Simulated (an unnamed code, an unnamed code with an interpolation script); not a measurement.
# G0W0 band structure of TiO2 (Anatase)

Wanted: quasiparticle gap and band widths of TiO2 (Anatase) over the whole zone.

Calculated with the unnamed code; LDA, Wannier functions and G0W0, plane waves, PAW.

**The experiments to reproduce.**

- Gap 3.36 eV: optical bandgap, film annealed at 400 °C; spectroscopic ellipsometry; film (polycrystalline sol-gel film on Si(100), annealed 3 h at 400 °C) (“Photocatalytic Performance of Sol-Gel Prepared TiO2 Thin Films Annealed at Various Temperatures”, 2023, pmc:10419699).

- Gap 3.15 eV: indirect optical gap from Tauc plot; UV-Vis absorption, Tauc plot; 300 K; film (hydrothermal mesoporous TiO2 film, mainly anatase) (“Preparation of Carbon Nanotube/TiO2 Mesoporous Hybrid Photoanode with Iron Pyrite (FeS2) Thin Films Counter Electrodes for Dye-Sensitized Solar Cell”, 2016, pmc:4886676).

- Gap 3.87 eV: direct optical gap from Tauc plot; UV-vis absorption, Tauc plot; film (thin TiO2 layer grown by atomic layer deposition) (“Development of 2-in-1 Sensors for the Safety Assessment of Lithium-Ion Batteries via Early Detection of Vapors Produced by Electrolyte Solvents”, 2023, pmc:10251352).

- Gap 3.17 eV: gap from valence band edge and flat band potential; valence-band XPS and Mott-Schottky plots; film (“Enhancement of Titania Photoanode Performance by Sandwiching Copper between Two Titania Layers”, 2020, pmc:7579609).

- Gap 3.98 eV: direct quasiparticle gap around Gamma; experiment quoted from earlier work; bulk crystal (anatase, value from earlier experiment) (quoted in “Giant exciton Mott density in anatase TiO2”, 2020, arxiv:2007.10051).

This is a selection; 13 further reports are not listed.

This is a report of a sequence of runs, with most program output left out.

### 1. Set-up

The structure is tetragonal, space group I4_1/amd (No. 141). The conventional cell has a = 3.784 Å, b = 3.784 Å, c = 9.515 Å, α = 90.00°, β = 90.00°, γ = 90.00°. Nearest to Ti lie 6 O at 1.93 to 1.98 Å. O has 3 Ti at 1.93 to 1.98 Å nearest. Farther neighbours and most contacts between anions are not listed.

The cell and positions come from the Crystallography Open Database and are kept as given unless a step says otherwise.

### 2. LDA bands

The cheap functional maps the bands first; the places of the edges decide which points the dearer methods must see.

This step: DFT, LDA, plane waves, PAW; PAW set soft_1.

Contents of input.yaml:

```yaml
crystal:
  lattice:
    - [-1.8921, 1.8921, 4.7573]
    - [1.8921, -1.8921, 4.7573]
    - [1.8921, 1.8921, -4.7573]
  atoms:
    - { symbol: Ti, position: [0.0, 0.0, 0.0] }
    - { symbol: Ti, position: [0.75, 0.25, 0.5] }
    - { symbol: O, position: [0.2081, 0.2081, 0.0] }
    - { symbol: O, position: [0.9581, 0.4581, 0.5] }
    - { symbol: O, position: [0.5419, 0.0419, 0.5] }
    - { symbol: O, position: [0.7919, 0.7919, 0.0] }
kpoints:
  mp_grid: { grid: [6, 6, 6] }
  band_path:
    path:
      - [[0.0, 0.0, 0.0], [0.0, 0.0, 0.5], [0.25, 0.25, 0.25], [0.0, 0.5, 0.0], [0.0, 0.0, 0.0], [0.5, 0.5, -0.5], [0.28954641, 0.71045359, -0.28954641]]
      - [[-0.28954641, 0.28954641, 0.28954641], [0.0, 0.0, 0.0]]
      - [[0.0, 0.0, 0.5], [-0.07909283, 0.07909283, 0.5]]
      - [[0.5, 0.5, -0.07909283], [0.5, 0.5, -0.5]]
    npoints: 10
hamiltonian:
  xc: lda
  pseudopotentials: { kind: paw, paw: { folder: soft_1 }, xc_functional: pbe }
scf:
  occupations: { method: fermi_dirac, width: 0.02 }
  n_extra_bands: 36
output:
  eigenvalues: true
  fatbands: true
  write_density: true
  write_potential: true
  elf: true
  volumetric_format: npy
```

Command:

```sh
dft run input.yaml --threads 3 --pin off --max-ram 92160MiB --backend cuda --events-out ev --progress --plain --runs-dir out --devices 1 --max-vram 13GiB
```

It took 17 s on 1 × NVIDIA H100 80GB HBM3 (shared by 6 runs) with 3 threads of AMD EPYC 7R13 (Zen 3), shared host; peak memory 0.92 GiB.

Numbers from this step:

```yaml
filled_bands: 24
gap: 2.017 eV
valence_top_at: k = (0.000, 0.000, 0.450)
conduction_bottom_at: Γ
least_direct_gap: 2.365 eV
```

The gap is indirect, with the least direct gap 0.35 eV higher.

ELF in the ac plane of the conventional cell at fractional y = 0.000, with atoms of Ti and O within 0.2 Å of it. It is the smooth field of the valence electrons, not physical close to the nuclei.

Ten even steps from '_' (0.01) to '@' (0.80), each cell a mean:
```
%%%%**--##@@##++%%@@====##%%
**++::::##@@%%##%%@@++..--**
====::..==**%%%%##**::::--==
@@@@%%--..::--==--....++%%@@
++%%@@++::++##%%##==::##@@##
##@@@@====%%%%##%%##--**@@%%
@@@@**::==%%@@%%%%##::--%%@@
**++::__..==****++--__..--++
..____..--==++++====::..__..
____..++%%@@@@@@@@@@##--____
____::**@@@@##++%%@@%%++..__
____..**@@@@%%##@@@@%%==____
______--**@@@@@@@@%%++..____
________::==****++--..______
____________......__________
--::..__________________::::
%%##**--____________..==**%%
@@@@@@##::________..==%%@@@@
++%%@@%%==..______::**@@@@##
##@@@@%%==..______::**@@@@%%
%%%%##++::________..--**%%%%
==--::..__..::::::..__..--==
%%##++..::++%%%%##==..::**%%
##@@%%--++@@@@@@@@%%::++%%%%
```
Columns run along a (3.8 Å), rows up along c (9.5 Å), edges of the conventional cell, whose origin can differ from the input's. Atoms in or near the plane, at fractional coordinates: Ti at (0.00, 0.00), Ti at (0.50, 0.75), O at (0.00, 0.21), O at (0.50, 0.96), O at (0.50, 0.54), O at (0.00, 0.79).

Valence density in the ac plane of the conventional cell at fractional y = 0.000, with atoms of Ti and O within 0.2 Å of it. It is the smooth field of the valence electrons, not physical close to the nuclei.

Values in e/Å³, 24 rows by 14 columns, each cell a mean:
```
 9  6  3  1  1  3  6  8  5  2  1  1  4  8
 3  2  1  0  1  2  5  6  4  2  1  0  1  2
 1  1  0  0  0  1  1  2  1  1  0  0  0  1
 3  2  1  0  0  0  1  1  1  0  0  1  1  3
 8  5  2  1  1  2  4  5  3  1  1  1  3  6
 6  4  2  1  2  5 10 11  8  3  1  1  2  5
 1  1  1  0  1  4  8  9  6  3  1  0  1  1
 0  0  0  0  0  1  2  3  2  1  0  0  0  0
 0  0  0  0  0  0  1  1  1  0  0  0  0  0
 0  0  0  0  1  1  3  3  2  1  0  0  0  0
 0  0  0  0  1  3  6  8  5  2  0  0  0  0
 0  0  0  0  1  2  5  6  4  1  0  0  0  0
 0  0  0  0  0  1  1  1  1  0  0  0  0  0
 0  0  0  0  0  0  0  0  0  0  0  0  0  0
 0  0  0  0  0  0  0  0  0  0  0  0  0  0
 0  0  0  0  0  0  0  0  0  0  0  0  0  0
 0  0  0  0  0  0  0  0  0  0  0  0  0  0
 3  2  1  0  0  0  0  0  0  0  0  0  1  2
 8  5  2  0  0  0  0  0  0  0  0  1  3  6
 6  4  2  0  0  0  0  0  0  0  0  1  2  5
 2  1  1  0  0  0  0  0  0  0  0  0  1  1
 1  1  0  0  0  0  0  0  0  0  0  0  0  1
 5  3  1  0  0  0  0  0  0  0  0  1  2  4
11  8  3  1  1  1  2  3  2  1  1  2  5 10
```
Columns run along a (3.8 Å), rows up along c (9.5 Å), edges of the conventional cell, whose origin can differ from the input's. Atoms in or near the plane, at fractional coordinates: Ti at (0.00, 0.00), Ti at (0.50, 0.75), O at (0.00, 0.21), O at (0.50, 0.96), O at (0.50, 0.54), O at (0.00, 0.79).

### 3. Wannier functions (O:2p Ti:3d) on 12×12×12

Localised functions give a small Hamiltonian that interpolates between mesh points at no cost.

This step: maximally localised Wannier functions, LDA, plane waves, PAW; PAW set soft_1.

input.yaml, the sections that differ from step 2:

```yaml
kpoints:
  mp_grid: { grid: [6, 6, 6] }
scf:
  occupations: { method: fixed }
  n_extra_bands: 36
output:
  wannier:
    kmesh: [12, 12, 12]
    projections: [{ species: O, l: p, shell: 2 }, { species: Ti, l: d, shell: 3 }]
    minimise: true
    write_hr: true
    seedname: w
    conv_tol: 1.0e-06
    max_iter: 20000
    stability_check: false
    disentanglement:
      window: [1.94, 15.42]
      frozen_window: [1.94, 11.9]
      conv_tol: 1.0e-08
# crystal, hamiltonian: as in step 2
```

Run time: 37 s. Hardware: 1 × NVIDIA H100 80GB HBM3 (shared by 6 runs) with 3 threads; peak memory 2.2 GiB.

This step gave:

```yaml
gauge_invariant_spread: 16.23 Å²
diagonal_spread: 0.003656 Å²
off_diagonal_spread: 0.3353 Å²
total_spread: 16.57 Å²
least_projectability: 0.5531
localisation_steps: 62
disentanglement_steps: 109
r_m_s_interpolation_error: 4.87e-5 eV
r_m_s_error_near_the_gap: 4.66e-5 eV
```

Near the gap the model misses directly solved bands by 0.0 meV r.m.s. and by 0 meV at most in the window tested. This tests the starting bands, not the corrections carried with them.

Wannier functions, by row:

| function | x (Å) | y (Å) | z (Å) | spread (Å²) | nearest atom | distance (Å) |
| --- | --- | --- | --- | --- | --- | --- |
| 1 | 0 | 0 | 2.015 | 0.736 | O3 | 0.035 |
| 2 | 0 | 0 | 1.974 | 0.698 | O3 | 0.006 |
| 3 | 0 | 0 | 1.965 | 0.75 | O3 | 0.015 |
| 4 | 0 | 1.892 | 4.393 | 0.736 | O4 | 0.035 |
| 5 | 0 | 1.892 | 4.344 | 0.75 | O4 | 0.015 |
| 6 | 0 | 1.892 | 4.352 | 0.698 | O4 | 0.006 |
| 7 | 0 | 1.892 | 0.364 | 0.736 | O5 | 0.035 |
| 8 | 0 | 1.892 | 0.405 | 0.698 | O5 | 0.006 |
| 9 | 0 | 1.892 | 0.414 | 0.75 | O5 | 0.015 |
| 10 | 0 | 0 | 7.5 | 0.736 | O6 | 0.035 |
| 11 | 0 | 0 | 7.55 | 0.75 | O6 | 0.015 |
| 12 | 0 | 0 | 7.541 | 0.698 | O6 | 0.006 |
| 13 | 0 | 0 | 0 | 0.883 | Ti1 | 0 |
| 14 | 0 | 0 | 0.042 | 0.759 | Ti1 | 0.042 |
| 15 | 0 | 0 | -0.042 | 0.759 | Ti1 | 0.042 |
| 16 | 0 | 0 | 0 | 0.781 | Ti1 | 0 |
| 17 | 0 | 0 | 0 | 0.736 | Ti1 | 0 |
| 18 | 0 | 1.892 | 2.379 | 0.883 | Ti2 | 0 |
| 19 | 0 | 1.892 | 2.337 | 0.759 | Ti2 | 0.042 |
| 20 | 0 | 1.892 | 2.421 | 0.759 | Ti2 | 0.042 |
| 21 | 0 | 1.892 | 2.379 | 0.781 | Ti2 | 0 |
| 22 | 0 | 1.892 | 2.379 | 0.736 | Ti2 | 0 |

Frozen up to 5.02 eV; above it the model need not follow the bands. Electronic bands along the path, in eV, zero at the valence-band top:

| point | band 21 | band 22 | band 23 | band 24 | band 25 | band 26 | band 27 | band 28 |
| --- | --- | --- | --- | --- | --- | --- | --- | --- |
| Γ | -0.77 | -0.77 | -0.48 | -0.48 | 2.02 | 2.78 | 3.93 | 3.93 |
| halfway | -1.85 | -0.98 | -0.61 | -0.26 | 2.91 | 3.09 | 3.45 | 3.69 |
| X | -2.11 | -2.11 | -0.05 | -0.05 | 3.29 | 3.29 | 3.78 | 3.78 |
| halfway | -1.84 | -1.84 | -0.14 | -0.14 | 3.37 | 3.37 | 3.72 | 3.72 |
| P | -1.62 | -1.62 | -0.26 | -0.26 | 3.53 | 3.53 | 3.56 | 3.56 |
| halfway | -1.92 | -0.99 | -0.61 | -0.37 | 3.09 | 3.22 | 3.63 | 3.66 |
| N | -2.00 | -0.98 | -0.85 | -0.64 | 3.16 | 3.49 | 3.52 | 3.62 |
| halfway | -1.39 | -0.82 | -0.79 | -0.52 | 2.89 | 3.18 | 3.28 | 3.56 |
| Γ | -0.77 | -0.77 | -0.48 | -0.48 | 2.02 | 2.78 | 3.93 | 3.93 |
| halfway | -1.08 | -1.08 | -0.24 | -0.24 | 2.12 | 2.67 | 3.77 | 3.77 |
| M | -1.28 | -1.28 | -0.13 | -0.13 | 2.39 | 2.39 | 3.71 | 3.71 |
| halfway | -1.33 | -0.72 | -0.62 | -0.57 | 2.65 | 3.15 | 3.37 | 3.49 |
| S | -1.21 | -0.95 | -0.93 | -0.83 | 3.14 | 3.42 | 3.53 | 3.58 |
| jump to S0 | -1.21 | -0.95 | -0.93 | -0.83 | 3.14 | 3.42 | 3.53 | 3.58 |
| halfway | -1.54 | -0.94 | -0.83 | -0.58 | 3.05 | 3.26 | 3.29 | 3.58 |
| Γ | -0.77 | -0.77 | -0.48 | -0.48 | 2.02 | 2.78 | 3.93 | 3.93 |
| jump to X | -2.11 | -2.11 | -0.05 | -0.05 | 3.29 | 3.29 | 3.78 | 3.78 |
| halfway | -2.07 | -2.07 | -0.06 | -0.06 | 3.28 | 3.28 | 3.77 | 3.77 |
| R | -1.95 | -1.95 | -0.09 | -0.09 | 3.26 | 3.26 | 3.73 | 3.73 |
| jump to G | -1.95 | -1.95 | -0.09 | -0.09 | 3.26 | 3.26 | 3.73 | 3.73 |
| halfway | -1.11 | -1.11 | -0.54 | -0.54 | 2.99 | 2.99 | 3.49 | 3.49 |
| M | -1.28 | -1.28 | -0.13 | -0.13 | 2.39 | 2.39 | 3.71 | 3.71 |

The same for Kohn-Sham, solved directly:

| point | band 21 | band 22 | band 23 | band 24 | band 25 | band 26 | band 27 | band 28 |
| --- | --- | --- | --- | --- | --- | --- | --- | --- |
| Γ | -0.77 | -0.77 | -0.48 | -0.48 | 2.02 | 2.78 | 3.93 | 3.93 |
| X | -2.11 | -2.11 | -0.05 | -0.05 | 3.29 | 3.29 | 3.78 | 3.78 |
| P | -1.62 | -1.62 | -0.26 | -0.26 | 3.53 | 3.53 | 3.56 | 3.56 |
| N | -2.00 | -0.98 | -0.85 | -0.64 | 3.16 | 3.49 | 3.52 | 3.62 |
| Γ | -0.77 | -0.77 | -0.48 | -0.48 | 2.02 | 2.78 | 3.93 | 3.93 |
| M | -1.28 | -1.28 | -0.13 | -0.13 | 2.39 | 2.39 | 3.71 | 3.71 |
| S | -1.21 | -0.95 | -0.93 | -0.83 | 3.14 | 3.42 | 3.53 | 3.58 |
| S0 | -1.21 | -0.95 | -0.93 | -0.83 | 3.14 | 3.42 | 3.53 | 3.58 |
| Γ | -0.77 | -0.77 | -0.48 | -0.48 | 2.02 | 2.78 | 3.93 | 3.93 |
| X | -2.11 | -2.11 | -0.05 | -0.05 | 3.29 | 3.29 | 3.78 | 3.78 |
| R | -1.95 | -1.95 | -0.09 | -0.09 | 3.26 | 3.26 | 3.73 | 3.73 |
| G | -1.95 | -1.95 | -0.09 | -0.09 | 3.26 | 3.26 | 3.73 | 3.73 |
| M | -1.28 | -1.28 | -0.13 | -0.13 | 2.39 | 2.39 | 3.71 | 3.71 |

### 4. G0W0 at every point of the mesh: 6×6×6 mesh, 313 empty bands, screening to 160 eV, PAW set soft_1 files

Now the one-shot GW correction: screening in the RPA, then the self-energy of the levels asked for.

This step: G0W0 on LDA, plane waves, PAW; PAW set soft_1.

input.yaml, the sections that differ from step 3:

```yaml
scf:
  occupations: { method: fixed }
gw:
  n_empty_bands: 313
  ecut_chi: 160.0
  qp_bands: [v12, c8]
  screening: { model: contour_deformation }
# crystal, kpoints, hamiltonian: as in step 3
# output: removed
```

Elapsed: 3.4 min, on 1 × NVIDIA H100 80GB HBM3 (shared by 6 runs) with 3 threads; peak memory 1.8 GiB; 6.2 min of CPU time.

This step gave:

```yaml
bands_summed: 337
rpa_eps_infinity_on_this_mesh_eigenvalues: 6.215, 6.784, 6.784
plane_waves_in_the_screening_matrix: 309
q_points_in_the_mesh: 216
g0w0_gap_on_the_mesh: 3.678 eV
k_of_the_valence_top: 0, 0, -0.5
k_of_the_conduction_bottom: 0, 0, 0
starting_gap_on_the_mesh: 2.064 eV
z_at_the_valence_top: 0.7065
z_at_the_conduction_bottom: 0.7309
least_direct_g0w0_gap_on_the_computed_points: 4.012 eV
```

The gap on the mesh goes from 2.06 eV to 3.68 eV, a correction of +1.61 eV. Between the two edge states, bare exchange in place of the xc potential would open the gap by 12.69 eV, and correlation takes back 11.07 eV. The start differs from the 2.02 eV found before because this mesh misses an edge.

### 5. Interpolating the corrections

A script adds the corrections, carried to the Wannier functions and back, to the LDA levels, along the path and on a 18×18×18 mesh.

```
G0W0 gap over the zone     : 3.63 eV
conduction bottom at       : Γ
starting gap over the zone : 2.015 eV
least direct G0W0 gap      : 3.992 eV
G0W0 gap on the mesh       : 3.678 eV
valence width, start       : 4.797 eV
valence width, G0W0        : 4.784 eV
gap by a rigid shift       : 3.629 eV
```

Levels solved directly plus the interpolated quasiparticle correction. Limits: finite bands, cutoff and mesh. Quasiparticle bands along the path, in eV, zero at the valence-band top of each set:

| point | band 21 | band 22 | band 23 | band 24 | band 25 | band 26 | band 27 | band 28 |
| --- | --- | --- | --- | --- | --- | --- | --- | --- |
| Γ | -0.72 | -0.72 | -0.51 | -0.51 | 3.63 | 4.47 | 5.49 | 5.49 |
| halfway | -1.85 | -0.99 | -0.66 | -0.28 | 4.61 | 4.76 | 5.09 | 5.28 |
| X | -2.14 | -2.14 | -0.05 | -0.05 | 4.98 | 4.98 | 5.39 | 5.39 |
| halfway | -1.86 | -1.86 | -0.13 | -0.13 | 5.04 | 5.04 | 5.33 | 5.33 |
| P | -1.65 | -1.65 | -0.23 | -0.23 | 5.16 | 5.16 | 5.19 | 5.19 |
| halfway | -1.96 | -0.99 | -0.62 | -0.37 | 4.77 | 4.89 | 5.26 | 5.28 |
| N | -1.98 | -1.06 | -0.87 | -0.69 | 4.81 | 5.07 | 5.17 | 5.30 |
| halfway | -1.34 | -0.86 | -0.76 | -0.56 | 4.50 | 4.78 | 4.97 | 5.21 |
| Γ | -0.72 | -0.72 | -0.51 | -0.51 | 3.63 | 4.47 | 5.49 | 5.49 |
| halfway | -1.10 | -1.10 | -0.24 | -0.24 | 3.75 | 4.34 | 5.42 | 5.42 |
| M | -1.33 | -1.33 | -0.13 | -0.13 | 4.04 | 4.04 | 5.39 | 5.39 |
| halfway | -1.44 | -0.76 | -0.65 | -0.54 | 4.25 | 4.74 | 5.02 | 5.17 |
| S | -1.29 | -1.01 | -0.99 | -0.85 | 4.74 | 5.05 | 5.16 | 5.28 |
| jump to S0 | -1.29 | -1.01 | -0.99 | -0.85 | 4.74 | 5.05 | 5.16 | 5.28 |
| halfway | -1.47 | -1.00 | -0.82 | -0.62 | 4.73 | 4.79 | 4.98 | 5.23 |
| Γ | -0.72 | -0.72 | -0.51 | -0.51 | 3.63 | 4.47 | 5.49 | 5.49 |
| jump to X | -2.14 | -2.14 | -0.05 | -0.05 | 4.98 | 4.98 | 5.39 | 5.39 |
| halfway | -2.09 | -2.09 | -0.06 | -0.06 | 4.96 | 4.96 | 5.37 | 5.37 |
| R | -1.97 | -1.97 | -0.09 | -0.09 | 4.93 | 4.93 | 5.34 | 5.34 |
| jump to G | -1.97 | -1.97 | -0.09 | -0.09 | 4.93 | 4.93 | 5.34 | 5.34 |
| halfway | -1.15 | -1.15 | -0.55 | -0.55 | 4.61 | 4.61 | 5.19 | 5.19 |
| M | -1.33 | -1.33 | -0.13 | -0.13 | 4.04 | 4.04 | 5.39 | 5.39 |

The same for LDA:

(Unchanged from step 3.)

Minima of the lowest conduction band, from levels solved directly at the displaced points, plus the interpolated correction; masses are left empty at degenerate points, on flat bands and where the interpolated correction rules the curvature; G0W0 masses are rough. Conduction valleys, by row:

| point | k (reciprocal lattice) | valleys in the zone | G0W0 level above the valence top (eV) | LDA level above the valence top (eV) | G0W0 principal masses (m_e) | LDA principal masses (m_e) |
| --- | --- | --- | --- | --- | --- | --- |
| Γ | 0.000 0.000 0.000 | 1 | 3.63 | 2.015 | 0.487 0.487 3.242 | 0.384 0.384 3.771 |

Second differences of levels solved directly at the displaced points, plus the interpolated correction, at the quasiparticle band edges; no spin-orbit coupling; left empty where the band is flat or the interpolated correction rules the curvature. Effective masses, by row:

| carrier | point | Cartesian direction | band | LDA mass (m_e) | G0W0 mass (m_e) |
| --- | --- | --- | --- | --- | --- |
| hole | 0.000 -0.000 -0.440 | 100 | 24 | 1.896 | 1.913 |
| hole | 0.000 -0.000 -0.440 | 010 | 24 | 1.894 | 1.91 |
| hole | 0.000 -0.000 -0.440 | 001 | 24 | 0.875 | 1.083 |
| hole | 0.000 -0.000 -0.440 | 110 | 24 | 1.635 | 1.655 |
| hole | 0.000 -0.000 -0.440 | 111 | 24 | 1.281 | 1.425 |
| electron | Γ | 100 | 25 | 0.383 | 0.486 |
| electron | Γ | 010 | 25 | 0.383 | 0.486 |
| electron | Γ | 001 | 25 | 3.779 | 3.246 |
| electron | Γ | 110 | 25 | 0.383 | 0.486 |
| electron | Γ | 111 | 25 | 0.547 | 0.679 |

Corrections by starting level (eV, on the run's own energy scale, so only their differences matter):

| start | correction |
| --- | --- |
| -4.74 | −0.20 |
| -4.24 | −0.12 |
| -3.75 | −0.11 |
| -3.45 | −0.15 |
| -2.79 | −0.16 |
| -2.08 | −0.26 |
| -1.56 | −0.23 |
| -0.94 | −0.28 |
| -0.67 | −0.24 |
| -0.15 | −0.18 |
| 2.06 | +1.41 |
| 3.14 | +1.45 |
| 3.54 | +1.42 |
| 3.76 | +1.47 |
| 4.28 | +1.32 |
| 5.38 | +1.49 |
| 6.63 | +1.38 |

### 6. HSE06 bands, for comparison

This step: DFT, HSE06, plane waves, PAW; PAW set soft_1.

Contents of input.yaml:

```yaml
crystal:
  lattice:
    - [-1.8921, 1.8921, 4.7573]
    - [1.8921, -1.8921, 4.7573]
    - [1.8921, 1.8921, -4.7573]
  atoms:
    - { symbol: Ti, position: [0.0, 0.0, 0.0] }
    - { symbol: Ti, position: [0.75, 0.25, 0.5] }
    - { symbol: O, position: [0.2081, 0.2081, 0.0] }
    - { symbol: O, position: [0.9581, 0.4581, 0.5] }
    - { symbol: O, position: [0.5419, 0.0419, 0.5] }
    - { symbol: O, position: [0.7919, 0.7919, 0.0] }
kpoints:
  mp_grid: { grid: [6, 6, 6] }
  band_path:
    path:
      - [[0.0, 0.0, 0.0], [0.0, 0.0, 0.5], [0.25, 0.25, 0.25], [0.0, 0.5, 0.0], [0.0, 0.0, 0.0], [0.5, 0.5, -0.5], [0.28954641, 0.71045359, -0.28954641]]
      - [[-0.28954641, 0.28954641, 0.28954641], [0.0, 0.0, 0.0]]
      - [[0.0, 0.0, 0.5], [-0.07909283, 0.07909283, 0.5]]
      - [[0.5, 0.5, -0.07909283], [0.5, 0.5, -0.5]]
    npoints: 10
hamiltonian:
  xc: hse06
  pseudopotentials: { kind: paw, paw: { folder: soft_1 } }
scf:
  occupations: { method: fixed }
  n_extra_bands: 6
output:
  eigenvalues: true
```

Elapsed: 3.8 min, on 1 × NVIDIA H100 80GB HBM3 (shared by 6 runs) with 3 threads; peak memory 1.9 GiB; 9.3 min of CPU time.

Numbers from this step:

- filled bands: 24
- gap: 3.615 eV
- valence top at: k = (0.000, 0.000, 0.450)
- conduction bottom at: Γ
- least direct gap: 3.980 eV

The gap stands +1.60 eV against LDA.

### 7. What came out

```yaml
lda_gap: 2.02 eV
g0w0_gap_over_the_zone: 3.63 eV, indirect
least_direct_g0w0_gap_in_the_model: 3.99 eV
gw_settings: 6×6×6 mesh, 313 empty bands, screening to 160 eV, PAW set soft_1 files
known_limits: not at the basis limit
```

**Reading.** The Wannier model follows the LDA bands to under 1 meV r.m.s. near the gap. The G0W0 gap over the zone is 3.63 eV, indirect, from k = (0.000, 0.000, -0.440) to Γ; on the mesh alone it is 3.68 eV, and a rigid shift of the LDA bands would give 3.63 eV. The valence width in the model goes from 4.80 eV to 4.78 eV. At the band edge the lightest electron mass is 0.38 m_e at the start and 0.49 m_e in G0W0; the G0W0 masses rest on corrections from the 6×6×6 mesh alone and are rough. HSE06 gives a gap of 3.62 eV on the same path. Against experiment, by G0W0@LDA: the gap of 3.63 eV lies +0.27 eV from the measured 3.36 eV (optical, 2023); the gap of 3.63 eV lies +0.48 eV from the measured 3.15 eV (indirect, 300 K, 2016); the direct gap of 3.99 eV lies +0.12 eV from the measured 3.87 eV (direct, 2023); the gap of 3.63 eV lies +0.46 eV from the measured 3.17 eV (kind not stated, 2020); the direct gap of 3.99 eV lies +0.01 eV from the measured 3.98 eV (electronic, quoted 2020). An exciton line or allowed optical edge lies below the quasiparticle gap by the binding energy; a forbidden edge can push the onset above it. The calculation has static nuclei and no excitons; a measured gap holds zero-point and thermal motion, which mostly lowers it. Bands and cutoff are finite, so the gap is not at the basis limit. The miss can reach some tenths of an eV and take either sign; the mesh is an error of its own. Above the frozen window of the model the interpolated levels need not meet the computed ones, even at points of the mesh.

[Paths, hosts, dates, memory and timing lines, banners, echoed tables and standing remarks are left out of the program output.]

[Logs are printed without paths, hosts, clocks, repeated set-up lines and the standing remarks that a program may print on its own settings, such as how far it seeks lower states.]

[Runs of the session that timed out or met a known fault of the program may be left out.]

[Hosts, paths, dates, database ids (printed as entryN), source tags and the programs' standing remarks are cut or masked in the printed files.]
